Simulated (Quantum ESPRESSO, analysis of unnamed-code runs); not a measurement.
# In2Ge2O7 (C2/m):F_O (0), modes by finite differences (Quantum ESPRESSO)

Aim: the highest vibrational modes at F_O in In2Ge2O7 (C2/m), charge 0, from forces under small displacements. Model: a cell of 44 host atoms with 1 O taken out and 1 F put in.

Main program and level: Quantum ESPRESSO 7.5; Quantum ESPRESSO plane-wave DFT, LDA, GBRV 1.5 LDA potentials; relaxation and finite-displacement force constants of a defect supercell.

## 1. The starting structure

The cell holds 44 atoms: 8 In, 8 Ge, 27 O and 1 F. Its edges and angles: a = 10.023 Å, b = 7.359 Å, c = 10.938 Å, α = 62.9°, β = 50.5°, γ = 76.3°. It derives from In2Ge2O7. Nearest the centre at fractional (0.750, 0.750, 0.250): F35 at 0.03 Å, Ge15 at 1.70 Å, Ge11 at 1.74 Å, O39 at 2.71 Å, O43 at 2.73 Å, O25 at 2.75 Å, O32 at 2.75 Å, O17 at 2.76 Å.

The host's cell was relaxed beforehand at this level; the supercell's shortest repeat is 7.4 Å, and it is sampled at the zone centre.

## 2. Relaxation

Harmonic modes want a structure without forces; the start is slightly displaced and has no symmetry.

File pw.in:

```
&CONTROL
  calculation = 'relax'
  prefix = 'pwscf'
  outdir = './tmp'
  pseudo_dir = './pseudo'
  tprnfor = .true.
  disk_io = 'low'
  nstep = 90
  forc_conv_thr = 0.00047
  etot_conv_thr = 0.0001
/
&SYSTEM
  ibrav = 0
  A = 10.02313841
  nat = 44
  ntyp = 4
  ecutwfc = 45
  ecutrho = 360
  nbnd = 201
  occupations = 'smearing'
  smearing = 'fd'
  degauss = 0.00073499
  nspin = 2
  starting_magnetization(1) = 0.0385
  starting_magnetization(2) = 0.0357
  starting_magnetization(3) = 0.0833
  starting_magnetization(4) = 0.0714
  tot_magnetization = 1
  nosym = .true.
/
&ELECTRONS
  conv_thr = 4d-08
  electron_maxstep = 100
  mixing_beta = 0.3
/
&IONS
  ion_dynamics = 'bfgs'
/
ATOMIC_SPECIES
In   114.8180 in_lda_v1.4.uspp.F.UPF
Ge    72.6300 ge_lda_v1.4.uspp.F.UPF
O     15.9990 o_lda_v1.2.uspp.F.UPF
F     18.9984 f_lda_v1.4.uspp.F.UPF
CELL_PARAMETERS alat
  -0.1025210598    0.8716769812    0.4792375956
   0.5540696076    0.0000000000    0.4817226334
   0.6565906674    0.8716769812    0.0024850379
ATOMIC_POSITIONS alat
In     0.5547504925    0.6038384763    0.4808680924
In     0.8803601538    1.0396912889    0.4840060156
In     0.2218992685    1.0387434405    0.4797770779
In     0.5540469476    1.4785531355    0.4842455645
In     0.5542213356    0.2644485459    0.4843111156
In     0.8842328660    0.7029513012    0.4837914365
In     0.2276712278    0.7001385296    0.4816068130
In     0.5564654889    1.1371111912    0.4823709484
Ge     0.1100761445    0.4343101183    0.2878591126
Ge     0.4388046218    0.8742617266    0.2864296725
Ge     0.3341828069    0.8726148586    0.7623779660
Ge     0.6619707281    1.3072414788    0.7684070837
Ge     0.4410018882    0.4345425754    0.1963898679
Ge     0.7726795470    0.8699031098    0.1969249485
Ge     0.6675306227    0.8724089589    0.6794697694
Ge     0.9995345125    1.3048994723    0.6782699124
O      0.6905679984    0.7262711592    0.5819488796
O      1.0217066734    1.1612716651    0.5844166189
O      0.3639049212    1.1634110860    0.5856338929
O      0.6898489528    1.5957026059    0.5841710679
O      0.4185281855    0.7236541771    0.3788020203
O      0.7445424126    1.1598133701    0.3804933848
O      0.6438961126    1.1618754919    0.8588834444
O      0.9702442815    1.5969585921    0.8622225296
O      0.4180241170    0.1458931846    0.3789382442
O      0.7466553836    0.5826935959    0.3778034295
O      0.0861845155    0.5822670517    0.3763429484
O      0.4165115884    1.0179786068    0.3782584793
O      0.1374487453    0.1469061346    0.1022413616
O      0.4652424768    0.5839571030    0.1030492708
O      0.3597782312    0.5842591225    0.5815878716
O      0.6913719538    1.0159635777    0.5838253661
O      0.2767469598    0.4324954262    0.2393504769
O      0.6046244416    0.8732146174    0.2421885470
F      0.5046733221    0.8689818568    0.7209553044
O      0.8314930011    1.3072833245    0.7226929532
O      0.5259231913    0.4372294708    0.3515086255
O      0.8552255430    0.8734838523    0.3553472889
O      0.1957971826    0.8710595000    0.3496657292
O      0.5266205298    1.3069141078    0.3540899012
O      0.5806279077    0.4373651119    0.6142567140
O      0.9060162505    0.8701929857    0.6144154398
O      0.2537155122    0.8709081280    0.6122465380
O      0.5819907421    1.3089043076    0.6143898488
K_POINTS gamma
```

Command:

```sh
OMP_NUM_THREADS=1 mpirun -n 4 pw.x -in pw.in > pw.out
```

The program printed:

```text
[shortened: banners, details of potentials and solvers, and blank lines are left out]
     gamma-point specific algorithms are used
     one sub-group per band group will be used
     scalapack distributed-memory algorithm (size of sub-group:  2*  2 procs)
     bravais-lattice index     =            0
     lattice parameter (alat)  =      18.9410  a.u.
     unit-cell volume          =    3730.7009 (a.u.)^3
     number of atoms/cell      =           44
     number of atomic types    =            4
     number of electrons       =       385.00 (up: 193.00, down: 192.00)
     number of Kohn-Sham states=          201
     kinetic-energy cutoff     =      45.0000  Ry
     charge density cutoff     =     360.0000  Ry
     scf convergence threshold =      4.0E-08
     mixing beta               =       0.3000
     number of iterations used =            8  plain     mixing
     energy convergence thresh.=      1.0E-04
     force convergence thresh. =      4.7E-04
     Exchange-correlation=  SLA  PZ   NOGX NOGC
                           (   1   1   0   0   0   0   0)
     nstep                     =           90
     crystal axes: (cart. coord. in units of alat)
               a(1) = (  -0.102521   0.871677   0.479238 )
               a(2) = (   0.554070   0.000000   0.481723 )
               a(3) = (   0.656591   0.871677   0.002485 )
     PseudoPot. # 1 for In read from file:
     in_lda_v1.4.uspp.F.UPF
     Pseudo is Ultrasoft + core correction, Zval = 13.0
[...]
PseudoPot. # 2 for Ge read from file:
     ge_lda_v1.4.uspp.F.UPF
     Pseudo is Ultrasoft + core correction, Zval = 14.0
[...]
PseudoPot. # 3 for O  read from file:
     o_lda_v1.2.uspp.F.UPF
     Pseudo is Ultrasoft + core correction, Zval =  6.0
[...]
PseudoPot. # 4 for F  read from file:
     f_lda_v1.4.uspp.F.UPF
     Pseudo is Ultrasoft, Zval =  7.0
     atomic species   valence    mass     pseudopotential
     In               13.00   114.81800     In( 1.00)
     Ge               14.00    72.63000     Ge( 1.00)
     O                 6.00    15.99900     O ( 1.00)
     F                 7.00    18.99840     F ( 1.00)
     Starting magnetic structure
     atomic species   magnetization
     In              0.038
     Ge              0.036
     O               0.083
     F               0.071
     No symmetry found
     site n.     atom                  positions (alat units)
         1        In     tau(   1) = (   0.5547505   0.6038385   0.4808681  )
         2        In     tau(   2) = (   0.8803602   1.0396913   0.4840060  )
         3        In     tau(   3) = (   0.2218993   1.0387434   0.4797771  )
         4        In     tau(   4) = (   0.5540469   1.4785531   0.4842456  )
[...]
number of k points=     1  Fermi-Dirac smearing, width (Ry)=  0.0007
                       cart. coord. in units 2pi/alat
        k(    1) = (   0.0000000   0.0000000   0.0000000), wk =   1.0000000
     Dense  grid:   215115 G-vectors     FFT dimensions: ( 120,  90, 125)
     Smooth grid:    76102 G-vectors     FFT dimensions: (  81,  60,  90)
     Generating pointlists ...
     new r_m :   0.0834 (alat units)  1.5797 (a.u.) for type    1
     new r_m :   0.0693 (alat units)  1.3133 (a.u.) for type    2
     new r_m :   0.0700 (alat units)  1.3266 (a.u.) for type    3
     new r_m :   0.0693 (alat units)  1.3133 (a.u.) for type    4
     starting charge     372.9943, renormalised to     385.0000
     Self-consistent Calculation
     iteration #  1     ecut=    45.00 Ry     beta= 0.30
     total energy              =   -3689.57061509 Ry
     estimated scf accuracy    <      15.08081786 Ry
     total magnetization       =     1.00 Bohr mag/cell
     absolute magnetization    =     2.17 Bohr mag/cell
     iteration #  2     ecut=    45.00 Ry     beta= 0.30
     total energy              =   -3690.92789908 Ry
     estimated scf accuracy    <       1.59216822 Ry
     total magnetization       =     1.00 Bohr mag/cell
[...]
[... 131 further cycles ...]
[...]
iteration #  5     ecut=    45.00 Ry     beta= 0.30
     total energy              =   -3691.23283198 Ry
     estimated scf accuracy    <          2.9E-09 Ry
     total magnetization       =     1.00 Bohr mag/cell
     absolute magnetization    =     1.02 Bohr mag/cell
     iteration #  6     ecut=    45.00 Ry     beta= 0.30
     Magnetic moment per site  (integrated on atomic sphere of radius R)
     atom   1 (R=0.083)  charge=  9.0036  magn=  0.0096
     atom   2 (R=0.083)  charge=  8.9996  magn=  0.0125
     atom   3 (R=0.083)  charge=  9.0045  magn=  0.0093
     atom   4 (R=0.083)  charge=  9.0035  magn=  0.0097
[...]
End of self-consistent calculation
 ------ SPIN UP ------------
          k = 0.0000 0.0000 0.0000 (  9502 PWs)   bands (ev):
   -17.2909 -16.9837 -16.9472 -16.9410 -16.9319 -16.9224 -16.8984 -16.7505
   -16.7421 -16.7407 -16.7364 -16.7350 -16.7310 -16.7293 -16.7272 -16.7233
   -16.6095 -16.5963 -16.4973 -16.4944 -16.4873 -16.4837 -16.4700 -16.4563
   -16.4493 -16.4464 -16.4432 -16.4407 -16.4376 -16.4369 -16.4346 -16.4315
[...]
12.6159
 ------ SPIN DOWN ----------
          k = 0.0000 0.0000 0.0000 (  9502 PWs)   bands (ev):
   -17.2812 -16.9753 -16.9395 -16.9333 -16.9243 -16.9147 -16.8922 -16.7443
   -16.7357 -16.7322 -16.7305 -16.7266 -16.7236 -16.7231 -16.7196 -16.7174
   -16.6042 -16.5911 -16.4916 -16.4886 -16.4816 -16.4779 -16.4648 -16.4510
   -16.4441 -16.4412 -16.4380 -16.4355 -16.4324 -16.4318 -16.4295 -16.4263
[...]
12.6418
     the spin up/dw Fermi energies are     8.9752    7.0919 ev
!    total energy              =   -3691.23283202 Ry
     estimated scf accuracy    <          3.3E-10 Ry
     smearing contrib. (-TS)   =      -0.00000000 Ry
     internal energy E=F+TS    =   -3691.23283202 Ry
     The total energy is F=E-TS. E is the sum of the following terms:
     one-electron contribution =   -1826.66674409 Ry
     hartree contribution      =    1225.45860437 Ry
     xc contribution           =    -963.02082364 Ry
     ewald contribution        =   -2127.00386866 Ry
     total magnetization       =     1.00 Bohr mag/cell
     absolute magnetization    =     1.02 Bohr mag/cell
     convergence has been achieved in   6 iterations
     Forces acting on atoms (cartesian axes, Ry/au):
     atom    1 type  1   force =    -0.00049438    0.00021707   -0.00003166
     atom    2 type  1   force =     0.00002800    0.00006729    0.00009580
     atom    3 type  1   force =    -0.00023087   -0.00026951    0.00001785
     atom    4 type  1   force =     0.00022839    0.00031011   -0.00002848
[...]
Total force =     0.001926     Total SCF correction =     0.000098
     Energy error            =      7.1E-06 Ry
     Gradient error          =      4.9E-04 Ry/Bohr
     number of scf cycles    =  18
     number of bfgs steps    =  17
     energy             old  =   -3691.2328249353 Ry
     energy             new  =   -3691.2328320183 Ry
     CASE: energy            _new < energy            _old
     new trust radius        =       0.0027169313 bohr
     new conv_thr            =       0.0000000004 Ry
ATOMIC_POSITIONS (alat)
In               0.5513555666        0.6032808083        0.4797802016
In               0.8821578387        1.0467870601        0.4831660508
In               0.2255931910        1.0431342494        0.4809138990
In               0.5563148822        1.4750034891        0.4844185652
[...]
Generating pointlists ...
     Self-consistent Calculation
     iteration #  1     ecut=    45.00 Ry     beta= 0.30
     total energy              =   -3691.23283796 Ry
     estimated scf accuracy    <       0.00000547 Ry
     total magnetization       =     1.00 Bohr mag/cell
     absolute magnetization    =     1.02 Bohr mag/cell
     iteration #  2     ecut=    45.00 Ry     beta= 0.30
     total energy              =   -3691.23283766 Ry
     estimated scf accuracy    <       0.00000155 Ry
     total magnetization       =     1.00 Bohr mag/cell
[...]
iteration #  5     ecut=    45.00 Ry     beta= 0.30
     total energy              =   -3691.23283778 Ry
     estimated scf accuracy    <          3.0E-09 Ry
     total magnetization       =     1.00 Bohr mag/cell
     absolute magnetization    =     1.02 Bohr mag/cell
     iteration #  6     ecut=    45.00 Ry     beta= 0.30
     Magnetic moment per site  (integrated on atomic sphere of radius R)
     atom   1 (R=0.083)  charge=  9.0036  magn=  0.0096
     atom   2 (R=0.083)  charge=  8.9996  magn=  0.0125
     atom   3 (R=0.083)  charge=  9.0045  magn=  0.0093
     atom   4 (R=0.083)  charge=  9.0035  magn=  0.0097
[...]
End of self-consistent calculation
 ------ SPIN UP ------------
          k = 0.0000 0.0000 0.0000 (  9502 PWs)   bands (ev):
   -17.2896 -16.9838 -16.9476 -16.9411 -16.9321 -16.9222 -16.8995 -16.7519
   -16.7433 -16.7408 -16.7378 -16.7349 -16.7315 -16.7309 -16.7273 -16.7247
   -16.6089 -16.5957 -16.4988 -16.4958 -16.4890 -16.4853 -16.4695 -16.4557
   -16.4489 -16.4459 -16.4426 -16.4405 -16.4373 -16.4365 -16.4343 -16.4310
[...]
12.6153
 ------ SPIN DOWN ----------
          k = 0.0000 0.0000 0.0000 (  9502 PWs)   bands (ev):
   -17.2799 -16.9754 -16.9399 -16.9334 -16.9245 -16.9145 -16.8933 -16.7457
   -16.7369 -16.7323 -16.7319 -16.7264 -16.7251 -16.7237 -16.7200 -16.7185
   -16.6036 -16.5905 -16.4932 -16.4900 -16.4833 -16.4795 -16.4644 -16.4504
   -16.4437 -16.4407 -16.4374 -16.4353 -16.4321 -16.4314 -16.4292 -16.4258
[...]
12.6412
     the spin up/dw Fermi energies are     8.9749    7.0917 ev
!    total energy              =   -3691.23283778 Ry
     estimated scf accuracy    <          3.0E-10 Ry
     smearing contrib. (-TS)   =      -0.00000000 Ry
     internal energy E=F+TS    =   -3691.23283778 Ry
     The total energy is F=E-TS. E is the sum of the following terms:
     one-electron contribution =   -1826.72484871 Ry
     hartree contribution      =    1225.48674025 Ry
     xc contribution           =    -963.02112137 Ry
     ewald contribution        =   -2126.97360796 Ry
     total magnetization       =     1.00 Bohr mag/cell
     absolute magnetization    =     1.02 Bohr mag/cell
     convergence has been achieved in   6 iterations
     Forces acting on atoms (cartesian axes, Ry/au):
     atom    1 type  1   force =    -0.00039355    0.00004890   -0.00004213
     atom    2 type  1   force =    -0.00012789    0.00033155   -0.00001113
     atom    3 type  1   force =    -0.00029732   -0.00016006   -0.00003176
     atom    4 type  1   force =     0.00039871    0.00018550    0.00005532
[...]
Total force =     0.001791     Total SCF correction =     0.000090
     Energy error            =      5.8E-06 Ry
     Gradient error          =      4.4E-04 Ry/Bohr
     bfgs converged in  19 scf cycles and  18 bfgs steps
     (criteria: energy <  1.0E-04 Ry, force <  4.7E-04 Ry/Bohr)
     End of BFGS Geometry Optimization
     Final energy             =   -3691.2328377846 Ry
Begin final coordinates
ATOMIC_POSITIONS (alat)
In               0.5513555666        0.6032808083        0.4797802016
In               0.8821578387        1.0467870601        0.4831660508
In               0.2255931910        1.0431342494        0.4809138990
In               0.5563148822        1.4750034891        0.4844185652
[...]
End final coordinates
   JOB DONE.
```

It took 14 min on 4 MPI ranks of Arm Neoverse V1, shared host; peak memory 1.4 GiB; 57 min of CPU time.

Relaxation path:

```tsv
step	energy less that of the first step (eV)
0	0.0000
1	-1.1569
2	-1.3798
3	-1.4748
4	-1.5090
5	-1.5410
6	-1.5585
7	-1.5686
8	-1.5729
9	-1.5754
10	-1.5775
11	-1.5793
12	-1.5804
13	-1.5810
14	-1.5813
15	-1.5815
16	-1.5816
17	-1.5817
18	-1.5818
```

The atoms that moved most (Å):

```tsv
atom	dx	dy	dz	length
Ge15	0.228	-0.011	-0.063	0.237
Ge11	-0.181	-0.013	0.076	0.197
O38	0.118	-0.020	-0.083	0.145
O43	0.118	0.006	-0.069	0.136
O39	-0.111	0.005	0.071	0.131
O42	-0.097	0.013	0.057	0.114
In2	0.018	0.071	-0.008	0.074
In6	-0.022	-0.069	-0.006	0.072
```

First to last step the energy falls by 1.582 eV; the largest move, 0.24 Å, is that of Ge15.

## 3. Displaced atoms

Forces at +u and −u give one row of force constants by a central difference; the threshold is tighter, since small differences of forces are read.

3 atoms, the light atom and those nearest to it (Ge11, Ge15 and F35) are moved by ±0.015 Å along x, y and z, one at a time: 18 runs. The first:

File pw.in:

```
&CONTROL
  calculation = 'scf'
  prefix = 'pwscf'
  outdir = './tmp'
  pseudo_dir = './pseudo'
  tprnfor = .true.
  disk_io = 'low'
/
&SYSTEM
  ibrav = 0
  A = 10.02313841
  nat = 44
  ntyp = 4
  ecutwfc = 45
  ecutrho = 360
  nbnd = 201
  occupations = 'smearing'
  smearing = 'fd'
  degauss = 0.00073499
  nspin = 2
  starting_magnetization(1) = 0.0385
  starting_magnetization(2) = 0.0357
  starting_magnetization(3) = 0.0833
  starting_magnetization(4) = 0.0714
  tot_magnetization = 1
  nosym = .true.
/
&ELECTRONS
  conv_thr = 9d-10
  electron_maxstep = 100
  mixing_beta = 0.3
  startingpot = 'file'
  startingwfc = 'file'
/
ATOMIC_SPECIES
In   114.8180 in_lda_v1.4.uspp.F.UPF
Ge    72.6300 ge_lda_v1.4.uspp.F.UPF
O     15.9990 o_lda_v1.2.uspp.F.UPF
F     18.9984 f_lda_v1.4.uspp.F.UPF
CELL_PARAMETERS alat
  -0.1025210598    0.8716769812    0.4792375956
   0.5540696076    0.0000000000    0.4817226334
   0.6565906674    0.8716769812    0.0024850379
ATOMIC_POSITIONS alat
In     0.5513555666    0.6032808083    0.4797802016
In     0.8821578387    1.0467870601    0.4831660507
[... 8 atom lines left out ...]
Ge     0.3176108141    0.8713393597    0.7699785106
[... 3 atom lines left out ...]
Ge     0.6903054346    0.8713370835    0.6731876607
[... 16 atom lines left out ...]
O      0.6869466820    1.0189782612    0.5829428846
[... 2 atom lines left out ...]
F      0.5025432760    0.8705596914    0.7212156800
[... 3 atom lines left out ...]
O      0.1847683312    0.8715600621    0.3567205424
[... 3 atom lines left out ...]
O      0.2654670121    0.8715253685    0.6053999582
O      0.5807645748    1.3064021113    0.6129922226
K_POINTS gamma
```

The program printed:

```text
[shortened: banners, details of potentials and solvers, and blank lines are left out]
[banner, memory and clock lines left out]
     gamma-point specific algorithms are used
     one sub-group per band group will be used
     bravais-lattice index     =            0
     lattice parameter (alat)  =      18.9410  a.u.
     unit-cell volume          =    3730.7009 (a.u.)^3
     number of atoms/cell      =           44
     number of atomic types    =            4
     number of electrons       =       385.00 (up: 193.00, down: 192.00)
     number of Kohn-Sham states=          201
     kinetic-energy cutoff     =      45.0000  Ry
     charge density cutoff     =     360.0000  Ry
     scf convergence threshold =      9.0E-10
     mixing beta               =       0.3000
     number of iterations used =            8  plain     mixing
     Exchange-correlation=  SLA  PZ   NOGX NOGC
                           (   1   1   0   0   0   0   0)
     crystal axes: (cart. coord. in units of alat)
[...]
total energy              =   -3691.26351849 Ry
     estimated scf accuracy    <       0.16386264 Ry
     total magnetization       =     1.00 Bohr mag/cell
[...]
iteration # 11     ecut=    45.00 Ry     beta= 0.30
[...]
k = 0.0000 0.0000 0.0000 (  9502 PWs)   bands (ev):
   -17.3317 -16.9920 -16.9527 -16.9518 -16.9354 -16.9299 -16.8923 -16.7496
[...]
k = 0.0000 0.0000 0.0000 (  9502 PWs)   bands (ev):
   -17.3218 -16.9835 -16.9449 -16.9440 -16.9277 -16.9221 -16.8862 -16.7427
[...]
the spin up/dw Fermi energies are     8.9701    7.0843 ev
!    total energy              =   -3691.23273106 Ry
     estimated scf accuracy    <          2.0E-10 Ry
[...]
total magnetization       =     1.00 Bohr mag/cell
     absolute magnetization    =     1.02 Bohr mag/cell
     convergence has been achieved in  11 iterations
     Forces acting on atoms (cartesian axes, Ry/au):
     atom    1 type  1   force =    -0.00035249   -0.00013421   -0.00029957
[...]
Total force =     0.010917     Total SCF correction =     0.000062
```

It took 57 s on 4 MPI ranks; peak memory 1.4 GiB; 3.8 min of CPU time.

Force on F35 when it is itself moved (eV/Å):

```tsv
move	Fx	Fy	Fz
−x	0.1804	0.0056	-0.0210
+x	-0.1808	0.0056	0.0251
−y	-0.0006	0.0307	0.0022
+y	-0.0005	-0.0194	0.0021
−z	-0.0234	0.0056	0.0362
+z	0.0224	0.0056	-0.0319
```

The 18 runs took 17 min together.

## 4. The modes

The force constants among the moved atoms are symmetrised, corrected on the diagonal by the sum over all atoms, weighted by the masses and diagonalised.

Frequencies (cm⁻¹): 130, 152, 169, 253, 385, 388, 402, 407, 421.

The highest, neighbours within 1.3 cm⁻¹ together:

```tsv
mode (cm⁻¹)	modes	mostly on	share
421	1	F35	0.98
407	1	2 Ge atoms	1.00
402	1	2 Ge atoms	0.99
388	1	2 Ge atoms	0.99
385	1	2 Ge atoms	1.00
253	1	2 Ge atoms	1.00
169	1	F35	0.99
152	1	F35	0.99
```

## 5. What came out

```json
{"atoms displaced": "3", "highest modes": "421, 407, 402, 388 cm⁻¹", "highest mode lies on": "F35, share 0.98"}
```

In words: The highest mode lies at 421 cm⁻¹, with a share of 0.98 on F35. In the relaxed cell the nearest neighbours of F35 are Ge11 at 1.93 Å, Ge15 at 1.94 Å and O39 at 2.64 Å. The host's spectrum isn't part of this session; modes inside it are discrete here only because the other atoms are held. The runs told in this session's steps took 31 min of wall time together, on 4 MPI ranks. Limits: harmonic modes at zero temperature, one cell at the zone centre, and LDA's own bond lengths, which move frequencies by a few per cent; hydrogen in a bridge or a short hydrogen bond is strongly anharmonic, and modes on the outer displaced atoms depend on the cut.

[Logs are printed without paths, hosts, clocks, repeated set-up lines and the standing remarks that a program may print on its own settings, such as how far it seeks lower states.]

[Hosts, paths, dates, database ids (printed as entryN), source tags and the programs' standing remarks are cut or masked in the printed files.]
